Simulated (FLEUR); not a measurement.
# NaFeO2: parallel and opposed starts

Does NaFeO2 prefer parallel or opposed moments?

Program: FLEUR MaX-R8.1. Level of theory: PBE with U = 4.5 eV on Fe d; all-electron FLAPW, Dirac cores, scalar-relativistic bands. Results are calculated unless marked as measured.

This is a report of a sequence of runs, with most program output left out.

The database entry behind the starting cell differs from later determinations by our own check (an axis about 1.0 % short against later determinations), so it need not match the best structure at ambient conditions.

## 1. Set-up

It takes space group R-3m (No. 166, trigonal). Conventional cell: a = 3.019 Å, b = 3.019 Å, c = 15.934 Å, α = 90.00°, β = 90.00°, γ = 120.00°. Nearest to Na lie 6 O at 2.49 Å. Nearest to Fe lie 6 O at 1.95 Å. Nearest to O lie 3 Fe at 1.95 Å and 3 Na at 2.49 Å. Farther neighbours and most contacts between anions are not listed.

As a file:

```xyz
4
Lattice="1.5094 0.8714 5.3114 -1.5094 0.8714 5.3114 0.0000 -1.7429 5.3114" Properties=species:S:1:pos:R:3 pbc="T T T"
Na    0.0000    0.0000    0.0000
Fe    0.0000    0.0000    7.9670
O     0.0000    0.0000   12.3967
O     0.0000    0.0000    3.5374
```

## 2. Start 1: ferro +

The parallel start comes first: it shows whether parallel moments hold. The U counters the self-interaction that shrinks the moments of a localised shell.

inpgen writes inp.xml from crystal.txt; cutoffs, mixing, functional, smearing and local orbitals are then set in the file. The k list default-1 (kpts.xml, not shown) is a Γ-centred 10×10×10 mesh; where the ranks do not divide the number of points, some are split in two of half the weight.

The input, inp.xml:

```
<?xml version="1.0" encoding="UTF-8" standalone="no"?>
<fleurInput fleurInputVersion="0.39">
   <comment>
      NaFeO2
   </comment>
   <calculationSetup>
      <cutoffs Kmax="4.4" Gmax="13.2" GmaxXC="13.2" numbands="0"/>
      <scfLoop itmax="120" minDistance="0.0001" maxIterBroyd="15" imix="Anderson" alpha="0.05" precondParam="0.0" spinf="2.0" sdNocoIR="T"/>
      <coreElectrons ctail="T" frcor="F" kcrel="0" coretail_lmax="0"/>
      <xcFunctional name="pbe" relativisticCorrections="F"/>
      <magnetism jspins="2"/>
      <soc l_soc="F" theta="0.0" phi="0.0" spav="F"/>
      <expertModes spex="0" secvar="F"/>
      <geometryOptimization l_f="F" forcealpha="1.0" forcemix="BFGS" epsdisp="0.00001" epsforce="0.00001"/>
      <ldaU l_linMix="F" mixParam="0.05" spinf="1.0"/>
   </calculationSetup>
   <cell>
      <bzIntegration valenceElectrons="37.0" mode="hist" fermiSmearingEnergy="0.00183747">
         <kPointListSelection listName="default-1"/>
         <xi:include xmlns:xi="http://www.w3.org/2001/XInclude" href="kpts.xml"> </xi:include>
      </bzIntegration>
      <xi:include xmlns:xi="http://www.w3.org/2001/XInclude" href="sym.xml"> </xi:include>
      <bulkLattice scale="1.0">
         <bravaisMatrix>
            <row-1>    2.8522937893976867     1.6467725870716932    10.0370090651941535</row-1>
            <row-2>   -2.8522937893976867     1.6467725870716932    10.0370090651941535</row-2>
            <row-3>    0.0000000000000000    -3.2935451742756672    10.0370090651752548</row-3>
         </bravaisMatrix>
      </bulkLattice>
   </cell>
   <atomSpecies>
      <species name="Sodium (Na)" element="Na" atomicNumber="11">
         <mtSphere radius="2.8" gridPoints="925" logIncrement="0.012"/>
         <atomicCutoffs lmax="10" lnonsphr="8"/>
         <electronConfig flipSpins="F">
            <coreConfig>(1s1/2)</coreConfig>
            <valenceConfig>(2s1/2) (2p1/2) (2p3/2) (3s1/2)</valenceConfig>
            <stateOccupation state="(3s1/2)" spinUp="0.500000" spinDown="0.500000"/>
         </electronConfig>
         <energyParameters s="3" p="3" d="3" f="4"/>
         <lo type="SCLO" l="0" n="2" eDeriv="0"/>
         <lo type="SCLO" l="1" n="2" eDeriv="0"/>
      </species>
      <species name="Iron (Fe) 4.000" element="Fe" atomicNumber="26">
         <mtSphere radius="2.3" gridPoints="761" logIncrement="0.016"/>
         <atomicCutoffs lmax="8" lnonsphr="6"/>
         <electronConfig flipSpins="F">
            <coreConfig>(1s1/2) (2s1/2) (2p1/2) (2p3/2)</coreConfig>
            <valenceConfig>(3s1/2) (3p1/2) (3p3/2) (4s1/2) (3d3/2) (3d5/2)</valenceConfig>
            <stateOccupation state="(3d3/2)" spinUp="2.0" spinDown="0.4"/>
            <stateOccupation state="(3d5/2)" spinUp="3.0" spinDown="0.6"/>
         </electronConfig>
         <energyParameters s="4" p="4" d="3" f="4"/>
         <ldaU l="2" U="4.5" J="0.0" l_amf="F"/>
         <lo type="SCLO" l="0" n="3" eDeriv="0"/>
         <lo type="SCLO" l="1" n="3" eDeriv="0"/>
      </species>
      <species name="Oxygen (O)" element="O" atomicNumber="8">
         <mtSphere radius="1.3" gridPoints="431" logIncrement="0.024"/>
         <atomicCutoffs lmax="6" lnonsphr="4"/>
         <electronConfig flipSpins="F">
            <coreConfig>(1s1/2)</coreConfig>
            <valenceConfig>(2s1/2) (2p1/2) (2p3/2)</valenceConfig>
            <stateOccupation state="(2p1/2)" spinUp="0.666667" spinDown="0.666667"/>
            <stateOccupation state="(2p3/2)" spinUp="1.333333" spinDown="1.333333"/>
         </electronConfig>
         <energyParameters s="2" p="2" d="3" f="4"/>
      </species>
   </atomSpecies>
   <atomGroups>
      <atomGroup species="Sodium (Na)">
         <relPos label="                   1">.0000000000 .0000000000 .0000000000</relPos>
         <force calculate="T" relaxXYZ="TTT"/>
      </atomGroup>
      <atomGroup species="Iron (Fe) 4.000">
         <relPos label="                   2">1.000/2.000 1.000/2.000 1.000/2.000</relPos>
         <force calculate="T" relaxXYZ="TTT"/>
      </atomGroup>
      <atomGroup species="Oxygen (O)">
         <relPos label="                   3">-.2220000000 -.2220000000 -.2220000000</relPos>
         <relPos label="                   4">.2220000000 .2220000000 .2220000000</relPos>
         <force calculate="T" relaxXYZ="TTT"/>
      </atomGroup>
   </atomGroups>
   <output dos="F" band="F" slice="F">
      <bandDOS minEnergy="-.5*Htr" maxEnergy="0.5*Htr" sigma="0.015" storeEVData="T"/>
      <plotting iplot="0" polar="F">
         <plot TwoD="T" vec1="  1.0  0.0  0.0" vec2="  0.0  1.0  0.0" vec3="  0.0  0.0  1.0" zero="  0.0  0.0  0.0" file="plot"/>
      </plotting>
      <moessbauerParams electricFieldGradient="F" isomerShift="F" coreHyperfine="F" valenceHyperfine="F"/>
   </output>
</fleurInput>
```

The input, crystal.txt:

```
NaFeO2
&input film=F cartesian=F /
1.50936887217  0.87143452463  5.31135646300
-1.50936887217  0.87143452463  5.31135646300
0.00000000000  -1.74286904933  5.31135646299
1.8897261246
1.0 1.0 1.0

4
11 0.00000000000  0.00000000000  0.00000000000
26 0.50000000000  0.50000000000  0.50000000000 : 4.000
8 0.77800000000  0.77800000000  0.77800000000
8 0.22200000000  0.22200000000  0.22200000000

&kpt div1=10 div2=10 div3=10 gamma=T /
```

Launch:

```console
OMP_NUM_THREADS=1 inpgen -f crystal.txt > inpgen.log  # inp.xml is then edited as shown
OMP_NUM_THREADS=1 mpirun -n 4 fleur_MPI > fleur.log
```

Wall time 2 min (4 MPI ranks of Intel Xeon Platinum 8223CL at 3.00GHz (Skylake/Cascade Lake), shared host); peak memory 0.36 GiB.

Spin moment in the muffin-tin sphere by atom:

```
atom  spin moment in the muffin-tin sphere (μB)
 Na1                                       0.03
 Fe2                                       4.26
  O3                                       0.25
  O4                                       0.25
```

Numbers from this step:

| Property | Result |
| --- | --- |
| free energy | -43148.5610 eV |
| program's band gap on this mesh (in a metal only a level spacing) | 1.559 eV |
| magnetization | 5 μB |
| final state | ferromagnetic |

After 22 cycles the largest moment stands at 4.26 μB.

## 3. Run 2 (antiferro q=(0,1/2,1/2) +-)

Another pattern of signs weighs the neighbour shells otherwise.

This order needs a doubled cell of 8 atoms. The mesh is halved along the doubled vector, so that both cells sample the same points. The k list default-1 (kpts.xml, not shown) is a Γ-centred 10×5×10 mesh.

inp.xml, as its differences from that of step 2:

```diff
@@ -17,3 +17,3 @@
    <cell>
-      <bzIntegration valenceElectrons="37.0" mode="hist" fermiSmearingEnergy="0.00183747">
+      <bzIntegration valenceElectrons="74.0" mode="hist" fermiSmearingEnergy="0.00183747">
          <kPointListSelection listName="default-1"/>
@@ -25,4 +25,4 @@
             <row-1>    2.8522937893976867     1.6467725870716932    10.0370090651941535</row-1>
-            <row-2>   -2.8522937893976867     1.6467725870716932    10.0370090651941535</row-2>
-            <row-3>    0.0000000000000000    -3.2935451742756672    10.0370090651752548</row-3>
+            <row-2>   -5.7045875788331681     3.2935451740489001    20.0740181304072003</row-2>
+            <row-3>   -2.8522937894732761    -1.6467725872417684    20.0740181303883070</row-3>
          </bravaisMatrix>
@@ -57,2 +57,16 @@
       </species>
+      <species name="Iron (Fe) -4.000" element="Fe" atomicNumber="26">
+         <mtSphere radius="2.3" gridPoints="761" logIncrement="0.016"/>
+         <atomicCutoffs lmax="8" lnonsphr="6"/>
+         <electronConfig flipSpins="F">
+            <coreConfig>(1s1/2) (2s1/2) (2p1/2) (2p3/2)</coreConfig>
+            <valenceConfig>(3s1/2) (3p1/2) (3p3/2) (4s1/2) (3d3/2) (3d5/2)</valenceConfig>
+            <stateOccupation state="(3d3/2)" spinUp="0.4" spinDown="2.0"/>
+            <stateOccupation state="(3d5/2)" spinUp="0.6" spinDown="3.0"/>
+         </electronConfig>
+         <energyParameters s="4" p="4" d="3" f="4"/>
+         <ldaU l="2" U="4.5" J="0.0" l_amf="F"/>
+         <lo type="SCLO" l="0" n="3" eDeriv="0"/>
+         <lo type="SCLO" l="1" n="3" eDeriv="0"/>
+      </species>
       <species name="Oxygen (O)" element="O" atomicNumber="8">
@@ -74,4 +88,12 @@
       </atomGroup>
+      <atomGroup species="Sodium (Na)">
+         <relPos label="                   2">.0000000000 1.000/2.000 .0000000000</relPos>
+         <force calculate="T" relaxXYZ="TTT"/>
+      </atomGroup>
       <atomGroup species="Iron (Fe) 4.000">
-         <relPos label="                   2">1.000/2.000 1.000/2.000 1.000/2.000</relPos>
+         <relPos label="                   3">1.000/2.000 .0000000000 1.000/2.000</relPos>
+         <force calculate="T" relaxXYZ="TTT"/>
+      </atomGroup>
+      <atomGroup species="Iron (Fe) -4.000">
+         <relPos label="                   4">1.000/2.000 1.000/2.000 1.000/2.000</relPos>
          <force calculate="T" relaxXYZ="TTT"/>
@@ -79,4 +101,9 @@
       <atomGroup species="Oxygen (O)">
-         <relPos label="                   3">-.2220000000 -.2220000000 -.2220000000</relPos>
-         <relPos label="                   4">.2220000000 .2220000000 .2220000000</relPos>
+         <relPos label="                   5">-.2220000000 .0000000000 -.2220000000</relPos>
+         <relPos label="                   7">.2220000000 .0000000000 .2220000000</relPos>
+         <force calculate="T" relaxXYZ="TTT"/>
+      </atomGroup>
+      <atomGroup species="Oxygen (O)">
+         <relPos label="                   6">-.2220000000 1.000/2.000 -.2220000000</relPos>
+         <relPos label="                   8">.2220000000 1.000/2.000 .2220000000</relPos>
          <force calculate="T" relaxXYZ="TTT"/>
```

The input, crystal.txt:

```
NaFeO2
&input film=F cartesian=F /
1.50936887217  0.87143452463  5.31135646300
-3.01873774436  1.74286904921  10.62271292601
-1.50936887221  -0.87143452472  10.62271292600
1.8897261246
1.0 1.0 1.0

8
11 0.00000000000  0.00000000000  0.00000000000
11 0.00000000000  0.50000000000  0.00000000000
26 0.50000000000  0.00000000000  0.50000000000 : 4.000
26 0.50000000000  0.50000000000  0.50000000000 : -4.000
8 0.77800000000  0.00000000000  0.77800000000
8 0.77800000000  0.50000000000  0.77800000000
8 0.22200000000  0.00000000000  0.22200000000
8 0.22200000000  0.50000000000  0.22200000000

&kpt div1=10 div2=5 div3=10 gamma=T /
```

Run time: 27 min. Hardware: 4 MPI ranks; peak memory 1.1 GiB.

Spin moment in the muffin-tin sphere by atom:

```
atom  spin moment in the muffin-tin sphere (μB)
 Na1                                       0.03
 Na2                                      -0.03
 Fe3                                       4.17
 Fe4                                      -4.17
  O5                                      -0.07
  O6                                       0.07
  O7                                      -0.07
  O8                                       0.07
```

Read from the output:

```
free energy                                                       : -86297.3148 eV
program's band gap on this mesh (in a metal only a level spacing) : 1.791 eV
magnetization                                                     : 0 μB
final state                                                       : antiferromagnetic
```

It lies 96.4 meV a seeded atom under the first start, and its largest moment is 4.17 μB against 4.26 μB.

## 4. Run 3 (antiferro q=(0,0,1/2) +-)

Reversing part of the moments tests the sign of the couplings between them.

The cell is doubled to 8 atoms to hold this order. The mesh is halved along the doubled vector, so that both cells sample the same points. The k list default-1 (kpts.xml, not shown) is a Γ-centred 10×10×5 mesh.

inp.xml, as its differences from that of step 3:

```diff
@@ -24,5 +24,5 @@
          <bravaisMatrix>
-            <row-1>    2.8522937893976867     1.6467725870716932    10.0370090651941535</row-1>
-            <row-2>   -5.7045875788331681     3.2935451740489001    20.0740181304072003</row-2>
-            <row-3>   -2.8522937894732761    -1.6467725872417684    20.0740181303883070</row-3>
+            <row-1>    2.8522937894543787     1.6467725870150014    10.0370090651941535</row-1>
+            <row-2>   -2.8522937894543787     1.6467725870150014    10.0370090651941535</row-2>
+            <row-3>    0.0000000000000000    -6.5870903484379504    20.0740181303883070</row-3>
          </bravaisMatrix>
@@ -85,7 +85,4 @@
       <atomGroup species="Sodium (Na)">
-         <relPos label="                   1">.0000000000 .0000000000 .0000000000</relPos>
-         <force calculate="T" relaxXYZ="TTT"/>
-      </atomGroup>
-      <atomGroup species="Sodium (Na)">
-         <relPos label="                   2">.0000000000 1.000/2.000 .0000000000</relPos>
+         <relPos label="                   1">.0000000000 .0000000000 -1.000/4.000</relPos>
+         <relPos label="                   2">.0000000000 .0000000000 1.000/4.000</relPos>
          <force calculate="T" relaxXYZ="TTT"/>
@@ -93,3 +90,3 @@
       <atomGroup species="Iron (Fe) 4.000">
-         <relPos label="                   3">1.000/2.000 .0000000000 1.000/2.000</relPos>
+         <relPos label="                   3">1.000/2.000 1.000/2.000 .0000000000</relPos>
          <force calculate="T" relaxXYZ="TTT"/>
@@ -101,4 +98,4 @@
       <atomGroup species="Oxygen (O)">
-         <relPos label="                   5">-.2220000000 .0000000000 -.2220000000</relPos>
-         <relPos label="                   7">.2220000000 .0000000000 .2220000000</relPos>
+         <relPos label="                   5">-.2220000000 -.2220000000 .1390000000</relPos>
+         <relPos label="                   7">.2220000000 .2220000000 -.1390000000</relPos>
          <force calculate="T" relaxXYZ="TTT"/>
@@ -106,4 +103,4 @@
       <atomGroup species="Oxygen (O)">
-         <relPos label="                   6">-.2220000000 1.000/2.000 -.2220000000</relPos>
-         <relPos label="                   8">.2220000000 1.000/2.000 .2220000000</relPos>
+         <relPos label="                   6">-.2220000000 -.2220000000 -.3610000000</relPos>
+         <relPos label="                   8">.2220000000 .2220000000 .3610000000</relPos>
          <force calculate="T" relaxXYZ="TTT"/>
```

The input, crystal.txt:

```
NaFeO2
&input film=F cartesian=F /
1.50936887220  0.87143452460  5.31135646300
-1.50936887220  0.87143452460  5.31135646300
0.00000000000  -3.48573809860  10.62271292600
1.8897261246
1.0 1.0 1.0

8
11 0.00000000000  0.00000000000  0.00000000000
11 0.00000000000  0.00000000000  0.50000000000
26 0.50000000000  0.50000000000  0.25000000000 : 4.000
26 0.50000000000  0.50000000000  0.75000000000 : -4.000
8 0.77800000000  0.77800000000  0.38900000000
8 0.77800000000  0.77800000000  0.88900000000
8 0.22200000000  0.22200000000  0.11100000000
8 0.22200000000  0.22200000000  0.61100000000

&kpt div1=10 div2=10 div3=5 gamma=T /
```

Wall time 12 min (4 MPI ranks); peak memory 0.83 GiB.

Spin moment in the muffin-tin sphere by atom:

```
atom  spin moment in the muffin-tin sphere (μB)
 Na1                                       0.00
 Na2                                       0.00
 Fe3                                       4.17
 Fe4                                      -4.17
  O5                                       0.07
  O6                                      -0.07
  O7                                       0.07
  O8                                      -0.07
```

This step gave:

```
free energy                                                       : -86297.3162 eV
program's band gap on this mesh (in a metal only a level spacing) : 1.836 eV
magnetization                                                     : 0 μB
final state                                                       : antiferromagnetic
```

It lies 97.0 meV a seeded atom under the first start, and its largest moment is 4.17 μB against 4.26 μB.

## 5. Run 4 (antiferro q=(1/2,1/2,1/2) +-)

An opposed order shows whether neighbours prefer unlike signs.

This order needs a doubled cell of 8 atoms. The mesh is halved along the doubled vector, so that both cells sample the same points. The k list default-1 (kpts.xml, not shown) is a Γ-centred 5×10×10 mesh.

inp.xml, as its differences from that of step 4:

```diff
@@ -24,5 +24,5 @@
          <bravaisMatrix>
-            <row-1>    2.8522937894543787     1.6467725870150014    10.0370090651941535</row-1>
-            <row-2>   -2.8522937894543787     1.6467725870150014    10.0370090651941535</row-2>
-            <row-3>    0.0000000000000000    -6.5870903484379504    20.0740181303883070</row-3>
+            <row-1>    5.7045875788331681     3.2935451740866943    20.0740181303883070</row-1>
+            <row-2>    0.0000000000566918     3.2935451740866943    20.0740181304072003</row-2>
+            <row-3>    2.8522937894354814    -1.6467725872606658    20.0740181303694065</row-3>
          </bravaisMatrix>
@@ -85,4 +85,4 @@
       <atomGroup species="Sodium (Na)">
-         <relPos label="                   1">.0000000000 .0000000000 -1.000/4.000</relPos>
-         <relPos label="                   2">.0000000000 .0000000000 1.000/4.000</relPos>
+         <relPos label="                   1">-1.000/4.000 .0000000000 .0000000000</relPos>
+         <relPos label="                   2">1.000/4.000 .0000000000 .0000000000</relPos>
          <force calculate="T" relaxXYZ="TTT"/>
@@ -90,3 +90,3 @@
       <atomGroup species="Iron (Fe) 4.000">
-         <relPos label="                   3">1.000/2.000 1.000/2.000 .0000000000</relPos>
+         <relPos label="                   3">1.000/2.000 1.000/2.000 1.000/2.000</relPos>
          <force calculate="T" relaxXYZ="TTT"/>
@@ -94,3 +94,3 @@
       <atomGroup species="Iron (Fe) -4.000">
-         <relPos label="                   4">1.000/2.000 1.000/2.000 1.000/2.000</relPos>
+         <relPos label="                   4">.0000000000 1.000/2.000 1.000/2.000</relPos>
          <force calculate="T" relaxXYZ="TTT"/>
@@ -98,4 +98,4 @@
       <atomGroup species="Oxygen (O)">
-         <relPos label="                   5">-.2220000000 -.2220000000 .1390000000</relPos>
-         <relPos label="                   7">.2220000000 .2220000000 -.1390000000</relPos>
+         <relPos label="                   5">.3610000000 -.2220000000 -.2220000000</relPos>
+         <relPos label="                   7">-.3610000000 .2220000000 .2220000000</relPos>
          <force calculate="T" relaxXYZ="TTT"/>
@@ -103,4 +103,4 @@
       <atomGroup species="Oxygen (O)">
-         <relPos label="                   6">-.2220000000 -.2220000000 -.3610000000</relPos>
-         <relPos label="                   8">.2220000000 .2220000000 .3610000000</relPos>
+         <relPos label="                   6">-.1390000000 -.2220000000 -.2220000000</relPos>
+         <relPos label="                   8">.1390000000 .2220000000 .2220000000</relPos>
          <force calculate="T" relaxXYZ="TTT"/>
```

The input, crystal.txt:

```
NaFeO2
&input film=F cartesian=F /
3.01873774436  1.74286904923  10.62271292600
0.00000000003  1.74286904923  10.62271292601
1.50936887219  -0.87143452473  10.62271292599
1.8897261246
1.0 1.0 1.0

8
11 0.00000000000  0.00000000000  0.00000000000
11 0.50000000000  0.00000000000  0.00000000000
26 0.75000000000  0.50000000000  0.50000000000 : 4.000
26 0.25000000000  0.50000000000  0.50000000000 : -4.000
8 0.61100000000  0.77800000000  0.77800000000
8 0.11100000000  0.77800000000  0.77800000000
8 0.88900000000  0.22200000000  0.22200000000
8 0.38900000000  0.22200000000  0.22200000000

&kpt div1=5 div2=10 div3=10 gamma=T /
```

The job ended after 22 min (4 MPI ranks; peak memory 1.1 GiB; 89 min of CPU time).

Numbers from this step:

- free energy: -86297.1250 eV
- program's band gap on this mesh (in a metal only a level spacing): 1.641 eV
- magnetization: 0 μB
- final state: antiferromagnetic
- largest moment: 4.257 μB

It lies 1.48 meV a seeded atom under the first start, and its largest moment is 4.26 μB against 4.26 μB.

(Continued in part 2 of 2.)

[Logs and program files are shortened in this print: banners, set-up blocks, solver, clock and traceback lines can be left out without a mark of their own.]

[Logs are printed without paths, hosts, clocks, repeated set-up lines and the standing remarks that a program may print on its own settings, such as how far it seeks lower states.]

[Hosts, paths, dates, database ids (printed as entryN), source tags and the programs' standing remarks are cut or masked in the printed files.]

[Where a cell is said to come from a database of computed structures, the database is the Materials Project.]
